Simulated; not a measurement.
## KTaO3 (Pm-3m): mode 13 T1u against carriers, fitted and tested on a withheld row

System: KTaO3 (Pm-3m), 3 O, 1 K and 1 Ta in the cell. Cell as run: a = 3.951, b = 3.951, c = 3.951 Å, angles 90.0, 90.0, 90.0°, 5 atoms. From the study “KTaO3 (Pm-3m): zone-centre modes against carrier density”.

Method: DFT LDA, scalar-relativistic, plane waves, PAW; PAW set soft_1. Settings shared by all rows: cutoff 420 eV. At 2 and 10 × 10²⁰ cm⁻³ the coarser mesh moves the optical modes by up to 0.01 cm⁻¹, a measure of the error left by the mesh there. The response is adiabatic: the carriers follow the ions at once. Where they cannot, as for a zone-centre mode faster than their scattering, measured shifts differ, and line shapes are not given here. The background stands for dopants without their size, scattering or local bonds, and the cell is that of the neutral crystal, although carriers also change the volume at rest, which would shift the modes as well. In a polar crystal the carriers also screen the field of the longitudinal modes, often the largest effect; only modes without that field are treated here.

Electrons count positive and holes negative; without the LO-TO term; modes are tracked from the neutral crystal by their patterns, and those within 0.3 cm⁻¹ of each other stand once; the cell of the neutral crystal is kept and the atoms are relaxed where symmetry leaves them free; all runs use 22×22×22 k points and Fermi-Dirac smearing of 0.03 eV.

Computed values, one withheld:

```csv
carriers (10²⁰ cm⁻³),mode 13 T1u (cm⁻¹)
-15,552.57
-10,?
-6,554.39
-4,554.79
-2,555.21
-1,555.41
0,555.62
```

Choose a law, fit it, and give the withheld mode 13 T1u (carriers = -10 10²⁰ cm⁻³).

**Law.** No simple law fixes the shift; it is smooth in the density once the band edge is well sampled, so an empirical parabola is fitted to the doped rows. In symbols, ω = c0 + c1 x + c2 x², x in 10²⁰ cm⁻³, with mode 13 T1u in cm⁻¹.

**Fit.** Least squares on 5 rows gives c0 = 555.618, c1 = 0.20634 and c2 = 2.1188e-4.

```csv
carriers (10²⁰ cm⁻³),computed,fit,computed − fit
-15,552.57,552.571,-0.001
-6,554.39,554.388,0.002
-4,554.79,554.796,-0.006
-2,555.21,555.206,0.004
-1,555.41,555.412,-0.002
```

At x = -4 the slope c1 + 2 c2 x is 0.205 cm⁻¹ for each 10²⁰ cm⁻³.

**Prediction.** At carriers = -10 10²⁰ cm⁻³ the law predicts 553.576 cm⁻¹. The computed value is 553.57 cm⁻¹, within one unit of its last digit of the prediction. The row lies between fitted rows, so this is an interpolation. The miss is of the size of the rounding of the printed values.

Measured cost of this study's runs, whether or not they are used above (LDA, KTaO3, 5 atoms, cutoff 420 eV), all on 4 threads of Arm Neoverse V2, shared host:

| run | charge | k-mesh | runs | wall time |
| --- | --- | --- | --- | --- |
| cell relaxation | 0 | 8×8×8 | 2 | 2 to 6.4 s each |
| SCF | 0 to +0.09254 | 22×22×22 | 7 | 7.3 to 9.3 s each |
| DFPT phonons | 0 to +0.09254 | 18×18×18 to 22×22×22 | 9 | 3 to 5.3 min each |

[Logs are printed without paths, hosts, clocks, repeated set-up lines and the standing remarks that a program may print on its own settings, such as how far it seeks lower states.]

[Hosts, paths, dates, database ids (printed as entryN), source tags and the programs' standing remarks are cut or masked in the printed files.]
